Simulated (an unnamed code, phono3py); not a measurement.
## ZnSe (Stilleite, F-43m): lattice thermal conductivity

Wanted: κ(T), lifetimes and mean free paths for ZnSe (Stilleite).

Measurements to reproduce:
- thermal conductivity 19 W/m/K near room temperature (given in “Combining the AFLOW GIBBS and Elastic Libraries to efficiently and robustly screen thermo-mechanical properties of solids”, 2017, arXiv:1611.05714)

Main program and level: unnamed code; DFT LDA, scalar-relativistic, plane waves, PAW; PAW set soft_1.

### 1. The starting structure

The structure is cubic, space group F-43m (No. 216). The conventional cell has a = 5.668 Å, b = 5.668 Å, c = 5.668 Å, α = 90.00°, β = 90.00°, γ = 90.00°. Zn has 4 Se at 2.45 Å nearest. Se has 4 Zn at 2.45 Å nearest. Farther neighbours and most contacts between anions are not listed.

Structure file:

```cif
data_structure
_symmetry_space_group_name_H-M 'F-43m'
_symmetry_Int_Tables_number 216
_cell_length_a 5.6676
_cell_length_b 5.6676
_cell_length_c 5.6676
_cell_angle_alpha 90.000
_cell_angle_beta 90.000
_cell_angle_gamma 90.000
_cell_volume 182.05
loop_
_atom_site_label
_atom_site_type_symbol
_atom_site_symmetry_multiplicity
_atom_site_Wyckoff_symbol
_atom_site_fract_x
_atom_site_fract_y
_atom_site_fract_z
_atom_site_occupancy
Zn1 Zn 4 a 0.00000 0.00000 0.00000 1
Se1 Se 4 d 0.25000 0.25000 0.75000 1
```

### 2. A first coarse run

Before spending time, one coarse run tells the gap and the pressure of the starting cell.

input.yaml

```yaml
crystal:
  lattice:
    - [0.0, 2.8338, 2.8338]
    - [2.8338, 0.0, 2.8338]
    - [2.8338, 2.8338, 0.0]
  atoms:
    - { symbol: Zn, position: [0.0, 0.0, 0.0] }
    - { symbol: Se, position: [0.25, 0.25, 0.25] }
kpoints:
  mp_grid: { grid: [6, 6, 6] }
hamiltonian:
  xc: lda
  pseudopotentials: { kind: paw, paw: { folder: soft_1 }, xc_functional: pbe }
scf:
  occupations: { method: gaussian, width: 0.1 }
  lower_state_search: "off"
output:
  forces: true
  stress: true
  eigenvalues: true
```

Launch:

```console
$ dft run input.yaml --threads 8 --pin off --max-ram 19456MiB --backend cpu --events-out ev --progress --plain --runs-dir out
```

Numbers of over 12 decimals in the logs are rounded to 6 here.

Log:

```text
Engine: dft, aarch64-unknown-linux-gnu
Pseudopotentials: kind: paw
Pseudopotential: Zn, paw, valence charge 12, recommended cutoff 420 eV (normal), soft_1/Zn.paw
Pseudopotential: Se, paw, valence charge 16, recommended cutoff 420 eV (normal), soft_1/Se.paw
Functional definition: SPW92
  exchange = slater_x
  correlation = pw_c
Crystal: 2 atoms, lattice volume = 45.513 Å³
Basis set: ecut = 420 eV, 893 PW (Γ)
Bands: 18, of which v1, the nominal top of the filled ones, is band 14 counted from 1 (13 counted from 0)
Symmetry: 24 space group operations
Space group: F-43m (ITA 216), of the structure as read, at distance tolerance 3.6e-5 Å
k-points: 16 of 216 (time reversal used)
Non-local potential: Zn, projectors of the file, l = 0: 2, l = 1: 2, l = 2: 3, l = 3: 1
Non-local potential: Se, projectors of the file, l = 0: 2, l = 1: 2, l = 2: 3, l = 3: 1
PAW form: soft (Blöchl's): semilocal exchange-correlation on the pseudo side does not see the compensation charge
PAW frozen core: Zn, regenerated for the run's functional, and the local potential with it (the file was generated under x = pbe(κ = 0.804, μ = 0.219515), c = pbe(β = 0.066725))
PAW frozen core: Se, regenerated for the run's functional, and the local potential with it (the file was generated under x = pbe(κ = 0.804, μ = 0.219515), c = pbe(β = 0.066725))
PAW one-centre angular grid: Zn, 590 points (default); XC on 64 Gauss nodes
PAW one-centre angular grid: Se, 590 points (default); XC on 64 Gauss nodes
Initial density: superposition of atomic densities (chi_scale 0.1, normalization cell, long waves kept (reshape's long-wave potential 0.00 eV rms))
Initial wavefunctions: pseudopotential atomic-orbital guess
Functional: x = slater, c = lda
SCF iter   1: F=—  HF=-8631.186252 eV  |F-HF|=—  |Δ(HF+E_count)|=         —  Δρ=5.91e-2  dr2=1.02e0  ethr=3.10e-3  ⟨swp⟩=5.6  Hψ=1577  notcnv=0
preconditioner: auto → none  [insulator: Δε(μ)=0.970 eV  Ē_g=12.766 eV  σ=0.100 eV  W_gap=1.00  n_scr=14 (ndim 8)  ℏωp=23.4 eV  f_vac=0.060  D(μ)=0.00/eV (n_scr^D=0)  ε∞_Penn≈4.3]
SCF iter   2: F=—  HF=-8630.925189 eV  |F-HF|=—  |Δ(HF+E_count)|=   2.61e-1  Δρ=2.61e-2  dr2=1.97e-1  ethr=3.10e-3  ⟨swp⟩=3.0  Hψ=665  notcnv=0
SCF iter   3: F=—  HF=-8630.835516 eV  |F-HF|=—  |Δ(HF+E_count)|=   8.97e-2  Δρ=1.14e-2  dr2=3.08e-2  ethr=7.05e-4  ⟨swp⟩=2.1  Hψ=601  notcnv=0
SCF iter   4: F=—  HF=-8630.827621 eV  |F-HF|=—  |Δ(HF+E_count)|=   7.89e-3  Δρ=2.78e-3  dr2=1.95e-3  ethr=1.10e-4  ⟨swp⟩=2.0  Hψ=607  notcnv=0
SCF iter   5: F=—  HF=-8630.827857 eV  |F-HF|=—  |Δ(HF+E_count)|=   2.36e-4  Δρ=1.04e-3  dr2=3.26e-4  ethr=6.95e-6  ⟨swp⟩=2.0  Hψ=475  notcnv=0
SCF iter   6: F=—  HF=-8630.827931 eV  |F-HF|=—  |Δ(HF+E_count)|=   7.39e-5  Δρ=5.50e-5  dr2=1.09e-6  ethr=1.17e-6  ⟨swp⟩=2.8  Hψ=506  notcnv=0
SCF iter   7: F=—  HF=-8630.827929 eV  |F-HF|=—  |Δ(HF+E_count)|=   1.38e-6  Δρ=1.81e-5  dr2=1.33e-7  ethr=3.57e-10  ⟨swp⟩=7.2  Hψ=1689  notcnv=0
SCF iter   8: F=-8630.827929 eV  HF=-8630.827929 eV  |F-HF|=6.02e-9  |Δ(HF+E_count)|=   4.96e-8  Δρ=6.22e-6  dr2=9.03e-9  ethr=3.57e-10  ⟨swp⟩=4.4  Hψ=973  notcnv=0
SCF 1 converged in 8 iterations: F = -8630.827929 eV  dr2 = 9.03e-9
  greatest PAW one-centre occupation: 1.000 electrons in one spin orbital (limit 2), on the Se atom at site 1 (counted from 0), in its partial waves of l = 2
SCF converged after 8 iterations
Free energy (F): -8630.827929 eV
Harris-Foulkes:  -8630.827929 eV  (|F-HF|=6.02e-9)
Internal energy: -8630.827929 eV  (E = F + TS)
E sigma→0 (E₀):  -8630.827929 eV
Fermi energy:    6.738808 eV
--- Per-component energies (eV) ---
  E_band       = -400.729003
  E_kinetic    = 259.084095
  E_local      = -4849.670759  (includes V_loc(G=0)·N_el)
  E_nonlocal   = 472.096755
  E_hartree    = 2238.487668
  E_xc         = -162.341313
  E_vxc        = -141.997801  (∫ρ·V_xc dr)
  E_paw        = -3871.315367  (= ΣΔE_a)
  E_vpaw       = -617.220236  (= ΣTr[D̂ρ^β])
  E_aug_tail   = -0.000667  (compensation charges beyond the density's cutoff)
  E_ewald      = -2720.942845
  E_core_change = 3.774503  (= ΣΔE_core)
  E_smearing   = -0.000000  (= −TS)
  E_closure    = 0.000000  (closes the sum)
  Σ components = -8630.827929   (vs F -8630.827929, Δ=0.00e0)
--- Forces (eV/Å), atoms counted from 1 ---
  atom   1  Zn     0.00000000    -0.00000000     0.00000000
  atom   2  Se    -0.00000000    -0.00000000    -0.00000000
  max |Σ_I F_I| component: 2.24e-16 eV/Å
--- Stress (GPa, compression-positive) ---
       -3.378350       0.000000      -0.000000
       -0.000000      -3.378350       0.000000
       -0.000000       0.000000      -3.378350
  P = ⅓ Tr σ = -3.3784 GPa (-33.784 kbar)
--- Band table (eV; the first three rows and the last of 16) ---
  k-point 0: bands = [... 10 lower, -0.0824, 6.2204, 6.2204, 6.2204, 7.2467, 11.9309, 11.9309, 11.9309]
  k-point 1: bands = [... 10 lower, -0.0842, 4.2441, 5.9650, 5.9650, 8.5734, 11.9525, 12.3340, 12.3340]
  k-point 2: bands = [... 10 lower, -0.0762, 2.0888, 5.5343, 5.5343, 8.7068, 12.6086, 12.6086, 13.5928]
  k-point 15: bands = [... 10 lower, 0.1891, 1.4451, 3.5624, 3.6354, 10.5360, 10.9037, 14.3338, 14.6703]
```

Wall time 1 s (8 threads of Arm Neoverse V2, shared host); peak memory 0.32 GiB.

This step gave:

```yaml
pressure: -3.378 GPa
gap_on_the_k_mesh: 1.026 eV
volume_per_atom: 22.76 Å³/atom
```

The start is under -3.4 GPa at this level and looks like an insulator or semiconductor on this mesh.

### 3. Finding the static equilibrium

Phonons are second derivatives about a minimum, so cell and atoms are relaxed first, inside the symmetry of the start.

input.yaml, the sections that differ from step 2:

```yaml
kpoints:
  mp_grid: { grid: [8, 8, 8] }
scf:
  occupations: { method: gaussian, width: 0.02 }
  lower_state_search: "off"
relax:
  adjacent_minimum: "off"
  f_tol: 0.005
  max_steps: 80
  cell: { stress_tol: 0.05 }
# crystal, hamiltonian, output: as in step 2
```

Log:

```text
[...]
Crystal: 2 atoms, lattice volume = 45.513 Å³
Basis set: ecut = 420 eV, 893 PW (Γ)
Bands: 18, of which v1, the nominal top of the filled ones, is band 14 counted from 1 (13 counted from 0)
Symmetry: 24 space group operations
[...]
k-points: 29 of 512 (time reversal used)
[...]
SCF iter   1: F=—  HF=-8631.193122 eV  |F-HF|=—  |Δ(HF+E_count)|=         —  Δρ=5.91e-2  dr2=1.02e0  ethr=3.10e-3  ⟨swp⟩=6.0  Hψ=2828  notcnv=0
[...]
SCF iter   8: F=-8630.834059 eV  HF=-8630.834059 eV  |F-HF|=6.46e-9  |Δ(HF+E_count)|=   5.61e-8  Δρ=6.49e-6  dr2=9.87e-9  ethr=3.57e-10  ⟨swp⟩=4.5  Hψ=1749  notcnv=0
SCF 1 converged in 8 iterations: F = -8630.834059 eV  dr2 = 9.87e-9
[...]
relax step   1: F+E_penalty+E_count = -8630.83405861 eV  Δ(F+E_penalty+E_count) = +0.000e0 eV  max|allowed force component| = 1.087e-16 eV/Å  Δτ_max = 0.0000 Å  P = -3.400 GPa  Ω = 45.513 Å³  (8 SCF iters, dr2 threshold 1.00e-7 eV, accepted)
Crystal: 2 atoms, lattice volume = 43.679 Å³
Basis set: ecut = 420 eV, 869 PW (Γ)
[...]
iter 1 solved again at ethr=3.73e-6 eV; its pass at ethr=3.10e-3 eV (dr2=1.04e-3 eV) is discarded
[...]
SCF iter   5: F=-8630.859497 eV  HF=-8630.859497 eV  |F-HF|=8.86e-9  |Δ(HF+E_count)|=   5.03e-8  Δρ=1.06e-5  dr2=3.89e-8  ethr=7.14e-10  ⟨swp⟩=6.3  Hψ=2510  notcnv=0
SCF 2 converged in 5 iterations: F = -8630.859497 eV  dr2 = 3.89e-8
relax step   2: F+E_penalty+E_count = -8630.85949722 eV  Δ(F+E_penalty+E_count) = -2.544e-2 eV  max|allowed force component| = 4.019e-17 eV/Å  Δτ_max = 0.0000 Å  P = -0.866 GPa  Ω = 43.679 Å³  energy of the carried Pulay correction = +4.408e-4 eV  (5 SCF iters, dr2 threshold 2.00e-7 eV, accepted)
Crystal: 2 atoms, lattice volume = 43.085 Å³
[...]
SCF iter   4: F=-8630.861102 eV  HF=-8630.861102 eV  |F-HF|=4.65e-8  |Δ(HF+E_count)|=   2.82e-6  Δρ=2.65e-5  dr2=1.58e-7  ethr=7.14e-10  ⟨swp⟩=4.3  Hψ=2684  notcnv=0
SCF 3 converged in 4 iterations: F = -8630.861102 eV  dr2 = 1.58e-7
relax step   3: F+E_penalty+E_count = -8630.86110187 eV  Δ(F+E_penalty+E_count) = -1.605e-3 eV  max|allowed force component| = 2.862e-17 eV/Å  Δτ_max = 0.0000 Å  P = +0.091 GPa  Ω = 43.085 Å³  energy of the carried Pulay correction = +5.874e-4 eV  (4 SCF iters, dr2 threshold 2.00e-7 eV, accepted)
[...]
relax step   4: F+E_penalty+E_count = -8630.86110361 eV  Δ(F+E_penalty+E_count) = -1.739e-6 eV  max|allowed force component| = 3.094e-17 eV/Å  Δτ_max = 0.0000 Å  P = -0.002 GPa  Ω = 43.141 Å³  energy of the carried Pulay correction = +5.735e-4 eV  (4 SCF iters, dr2 threshold 2.07e-8 eV, accepted)
[...]
SCF iter   6: F=-8630.860505 eV  HF=-8630.860505 eV  |F-HF|=3.64e-12  |Δ(HF+E_count)|=  4.37e-11  Δρ=1.33e-7  dr2=3.04e-12  ethr=1.00e-12  ⟨swp⟩=4.7  Hψ=2759  notcnv=0
SCF 5 converged in 6 iterations: F = -8630.860505 eV  dr2 = 3.04e-12
relax step   5: F+E_penalty+E_count = -8630.86050545 eV  Δ(F+E_penalty+E_count) = +5.982e-4 eV  max|allowed force component| = 3.412e-17 eV/Å  Δτ_max = 0.0000 Å  P = -0.001 GPa  Ω = 43.141 Å³  stress off target by 1.33e-3 GPa  SCF on the basis re-selected at this cell (its energy is not comparable with the rows above)  (6 SCF iters)
basis re-selected at this cell: Δ(F+E_penalty+E_count) = +5.982e-4 eV, ΔP = +0.000 GPa vs the last step (what re-selecting the basis moved, of the pressure what is left beyond the Pulay correction that the steps carried, after the strain that the cell walked since its last selection, with what the two solves' SCF thresholds leave and, on support functions, any second-order correction that the steps lacked; it is no m [...]
SCF converged after 6 iterations
Free energy (F): -8630.860505 eV
[...]
Internal energy: -8630.860505 eV  (E = F + TS)
E sigma→0 (E₀):  -8630.860505 eV
Fermi energy:    7.581288 eV
[...]
--- Stress (GPa, compression-positive) ---
       -0.001326      -0.000000       0.000000
       -0.000000      -0.001326       0.000000
        0.000000       0.000000      -0.001326
  P = ⅓ Tr σ = -0.0013 GPa (-0.013 kbar)
--- Band table (eV; the first three rows and the last of 29) ---
  k-point 0: bands = [... 10 lower, 0.5018, 6.9580, 6.9580, 6.9580, 8.2043, 12.6540, 12.6540, 12.6540]
  k-point 1: bands = [... 10 lower, 0.5000, 5.5432, 6.7882, 6.7882, 9.2300, 12.6069, 12.9272, 12.9272]
  k-point 2: bands = [... 10 lower, 0.5015, 3.7030, 6.4295, 6.4295, 9.6493, 13.3241, 13.3241, 13.5120]
  k-point 28: bands = [... 10 lower, 0.8476, 1.9407, 3.9332, 4.0000, 12.3062, 12.6439, 13.8860, 14.5191]
--- Relaxed structure (4 steps of the walk, 4 accepted, 1 SCFs on fresh bases) ---
  F+E_penalty+E_count = -8630.86050545 eV   max|allowed force component| = 3.412e-17 eV/Å   (the final SCF, on the basis selected at the relaxed cell)
  cell:  # Å, volume = 43.1406 Å³
    - [0, 2.783675, 2.783675]
    - [2.783675, 0, 2.783675]
    - [2.783675, 2.783675, 0]
  atoms:
    - { symbol: Zn, position: [0, 0, 0] }
    - { symbol: Se, position: [0.25, 0.25, 0.25] }
```

Elapsed: 3 s, on 8 threads; peak memory 0.39 GiB.

Relaxation path:

```csv
step,energy less that of the first step (eV),largest force component (eV/Å),pressure (GPa),volume (Å³)
1,0.0000,0.0000,-3.40,45.51
2,-0.0254,0.0000,-0.87,43.68
3,-0.0270,0.0000,0.09,43.08
4,-0.0270,0.0000,0.00,43.14
5*,-0.0264,0.0000,0.00,43.14
```

Relaxation steps marked * repeat the geometry before them on a plane-wave basis chosen anew for their cell, so energy and pressure can jump there.

Forces are held to the 24 operations that the run works with; a distortion that breaks them can't arise in this run.

```csv
"conventional cell, symmetrised",before,after,change
a (Å),5.668,5.567,-1.8 %
b (Å),5.668,5.567,-1.8 %
c (Å),5.668,5.567,-1.8 %
volume (Å³/atom),22.76,21.57,-5.2 %
```

The relaxed structure:

```cif
data_structure
_symmetry_space_group_name_H-M 'P 1'
_symmetry_Int_Tables_number 1
_cell_length_a 3.9367
_cell_length_b 3.9367
_cell_length_c 3.9367
_cell_angle_alpha 60.000
_cell_angle_beta 60.000
_cell_angle_gamma 60.000
_cell_volume 43.14
loop_
_atom_site_label
_atom_site_type_symbol
_atom_site_fract_x
_atom_site_fract_y
_atom_site_fract_z
_atom_site_occupancy
Zn1 Zn 0.00000 0.00000 0.00000 1
Se2 Se 0.25000 0.25000 0.25000 1
```

Numbers from this step:

```
pressure          : -0.001326 GPa
gap on the k-mesh : 1.246 eV
volume per atom   : 21.57 Å³/atom
```

The relaxation ends with a pressure of 0.00 GPa.

### 4. Relaxing to small residual forces and stress

The thresholds are tightened for a last relaxation ahead of the phonons, and where mesh or smearing change with them the cell follows.

input.yaml, the sections that differ from step 3:

```yaml
crystal:
  lattice:
    - [0.0, 2.7836754434, 2.7836754434]
    - [2.7836754434, 0.0, 2.7836754434]
    - [2.7836754434, 2.7836754434, 0.0]
  atoms:
    - { symbol: Zn, position: [0.0, 0.0, 0.0] }
    - { symbol: Se, position: [0.25, 0.25, 0.25] }
kpoints:
  mp_grid: { grid: [9, 9, 9] }
scf:
  occupations: { method: fixed }
  lower_state_search: "off"
relax:
  adjacent_minimum: "off"
  f_tol: 0.001
  max_steps: 60
  cell: { stress_tol: 0.01 }
# hamiltonian, output: as in step 3
```

Log:

```text
[...]
Crystal: 2 atoms, lattice volume = 43.141 Å³
Basis set: ecut = 420 eV, 869 PW (Γ)
Bands: 18, of which v1, the nominal top of the filled ones, is band 14 counted from 1 (13 counted from 0)
Symmetry: 24 space group operations
[...]
k-points: 35 of 729 (time reversal used)
[...]
k-point 34: bands = [... 10 lower, 0.8096, 1.9697, 3.7866, 4.3500, 12.1194, 12.4612, 13.6598, 15.3368]
--- Relaxed structure (1 steps of the walk, 1 accepted, 1 SCFs on fresh bases) ---
[...]
cell:  # Å, volume = 43.1406 Å³
    - [0.0, 2.7836754434, 2.7836754434]
    - [2.7836754434, 0.0, 2.7836754434]
    - [2.7836754434, 2.7836754434, 0.0]
  atoms:
    - { symbol: Zn, position: [0.0, 0.0, 0.0] }
    - { symbol: Se, position: [0.250000, 0.250000, 0.250000] }
[key lines of the parts left out:]
SCF converged after 6 iterations
Free energy (F): -8630.861102 eV
Fermi energy:    6.957500 eV
P = ⅓ Tr σ = -0.0024 GPa (-0.024 kbar)
```

Run time: 1.3 s. Hardware: 8 threads; peak memory 0.38 GiB; 7.8 s of CPU time.

Little changed from the start: no atom moved by 0.005 Å and no cell edge by 0.1 %.

Numbers from this step:

```yaml
pressure: -0.002385 GPa
gap_on_the_k_mesh: 1.247 eV
```

The residual pressure is -0.0024 GPa, small enough for phonons.

### 5. An input with a fault

This input was changed on purpose, to see how the program answers.

input.yaml, the sections that differ from step 4:

```yaml
kpoints:
  mp_grid: { grid: [7, 7, 7] }
scf:
  occupations: { method: fixed }
  lower_state_search: "off"
  max_iter: 60
output:
  eigenvalues: true
phonons:
  supercell: [2, 2, 2]
  dielectric: false
  third_order: { supercell: [2, 2, 2], pair_cutoff: 2.561 }
  lattice_thermal_conductivity:
    qmesh: [9, 9, 9]
    temperatures: [300]
    isotope_mass_variance:
      - { species: Se, variance: 0.0004628 }
      - { species: Zn, variance: 0.0005982 }
# crystal, hamiltonian: as in step 4
# relax: removed
```

Log:

```text
Error: 6 input errors — fix all and re-run
  1. invalid value for `phonons.supercell`: axis 0: the count 2 must divide kpoints.mp_grid.grid dimension 7 — the displaced supercells solve the k-mesh folded onto them, whose points must be the deck's own; the next dimension that the batch's repeats divide is 8
  2. invalid value for `phonons.supercell`: axis 1: the count 2 must divide kpoints.mp_grid.grid dimension 7 — the displaced supercells solve the k-mesh folded onto them, whose points must be the deck's own; the next dimension that the batch's repeats divide is 8
  3. invalid value for `phonons.supercell`: axis 2: the count 2 must divide kpoints.mp_grid.grid dimension 7 — the displaced supercells solve the k-mesh folded onto them, whose points must be the deck's own; the next dimension that the batch's repeats divide is 8
  4. invalid value for `phonons.third_order.supercell`: axis 0: the count 2 must divide kpoints.mp_grid.grid dimension 7 — the displaced supercells solve the k-mesh folded onto them, whose points must be the deck's own; the next dimension that the batch's repeats divide is 8
  5. invalid value for `phonons.third_order.supercell`: axis 1: the count 2 must divide kpoints.mp_grid.grid dimension 7 — the displaced supercells solve the k-mesh folded onto them, whose points must be the deck's own; the next dimension that the batch's repeats divide is 8
  6. invalid value for `phonons.third_order.supercell`: axis 2: the count 2 must divide kpoints.mp_grid.grid dimension 7 — the displaced supercells solve the k-mesh folded onto them, whose points must be the deck's own; the next dimension that the batch's repeats divide is 8
```

Run time: 0.03 s. Hardware: 8 threads; peak memory 0.03 GiB.

The program refused the input before any cycle.

The program's message: “Error: 6 input errors — fix all and re-run
  1. invalid value for `phonons.supercell`: axis 0: the count 2 must divide kpoints.mp_grid.grid dimension 7 — the displaced supercells solve the k-mesh fold …”

The fault put into the input: a k mesh that the supercell doesn't divide.

(Part 1 of 3 ends here.)

[Logs are printed without paths, hosts, clocks, repeated set-up lines and the standing remarks that a program may print on its own settings, such as how far it seeks lower states.]

[Hosts, paths, dates, database ids (printed as entryN), source tags and the programs' standing remarks are cut or masked in the printed files.]

[A step with changed settings may run another functional than the one named; its input shows which.]
